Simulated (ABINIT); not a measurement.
Two runs on BeSe (F-43m).

The database entry behind the starting cell differs from later determinations by our own check (about 1.3 % short), so it need not match the best structure at ambient conditions.

```xyz
2
Lattice="0.0000 2.5350 2.5350 2.5350 0.0000 2.5350 2.5350 2.5350 0.0000" Properties=species:S:1:pos:R:3 pbc="T T T"
Be    0.0000    0.0000    0.0000
Se    1.2675    1.2675    1.2675
```

The cell and positions come from the Crystallography Open Database and are kept as given unless a step says otherwise.

The first (ABINIT, G0W0 on PBE, norm-conserving files, 4×4×4 mesh, 44 bands, screening to 106.1 eV, Godby-Needs plasmon pole) moved the gap on the mesh from 2.54 eV to 3.33 eV.

Question: What gap does the second give (ABINIT, evGW on PBE, norm-conserving files, 4×4×4 mesh, 44 bands, screening to 106.1 eV, Godby-Needs plasmon pole, carried to self-consistency)?

3.67 eV, that is +0.34 eV from the first. Updating W too weakens the screening and widens the gap further.

The 4×4×4 mesh is coarse for this cell, which bears on the long-range parts of exchange and screening.

In the updated screening the q = 0 part is built from Kohn-Sham bands under a rigid shift, the other q from the quasiparticle levels.

Wall times in the study that this comes from, which may hold more runs than are used here (ABINIT, PBE, BeSe, 2 atoms, cutoff 49 Ha), all on 4 MPI ranks of Intel Xeon Platinum 8259CL at 2.50GHz (Skylake/Cascade Lake), shared host:

| run | k-mesh | bands | screening cutoff | frequencies | runs | wall time |
| --- | --- | --- | --- | --- | --- | --- |
| SCF | 8×8×8 | – | – | – | 1 | 29 s |
| states at fixed density | 4×4×4 | 48 | – | – | 1 | 12 s |
| screening | 4×4×4 | 44 | 3.9 Ha | plasmon pole | 1 | 12 s |
| G0W0 self-energy | 4×4×4 | 44 | 3.9 Ha | plasmon pole | 1 | 4.9 s |
| screening, one cycle | 4×4×4 | 44 | 3.9 Ha | plasmon pole | 6 | 4.1 to 12 s each |
| evGW self-energy, one cycle | 4×4×4 | 44 | 3.9 Ha | plasmon pole | 3 | 20 to 21 s each |

Each time is that of one step. Some steps read the files of earlier runs, which need not all be listed here.

[Paths, hosts, dates, memory and timing lines, banners, echoed tables and standing remarks are left out of the program output.]

[Logs are printed without paths, hosts, clocks, repeated set-up lines and the standing remarks that a program may print on its own settings, such as how far it seeks lower states.]

[Runs of the session that timed out or met a known fault of the program may be left out.]

[Hosts, paths, dates, database ids (printed as entryN), source tags and the programs' standing remarks are cut or masked in the printed files.]

[G0W0 gaps are taken among the corrected bands and points alone; a level outside them can change the order at an edge.]

[Where the unnamed code stands beside ABINIT at settings called matched, ABINIT's density can come from a denser mesh and the files from another edition; pairs whose starting gaps differed by over 0.03 eV were left out, so agreement reads better than it is.]
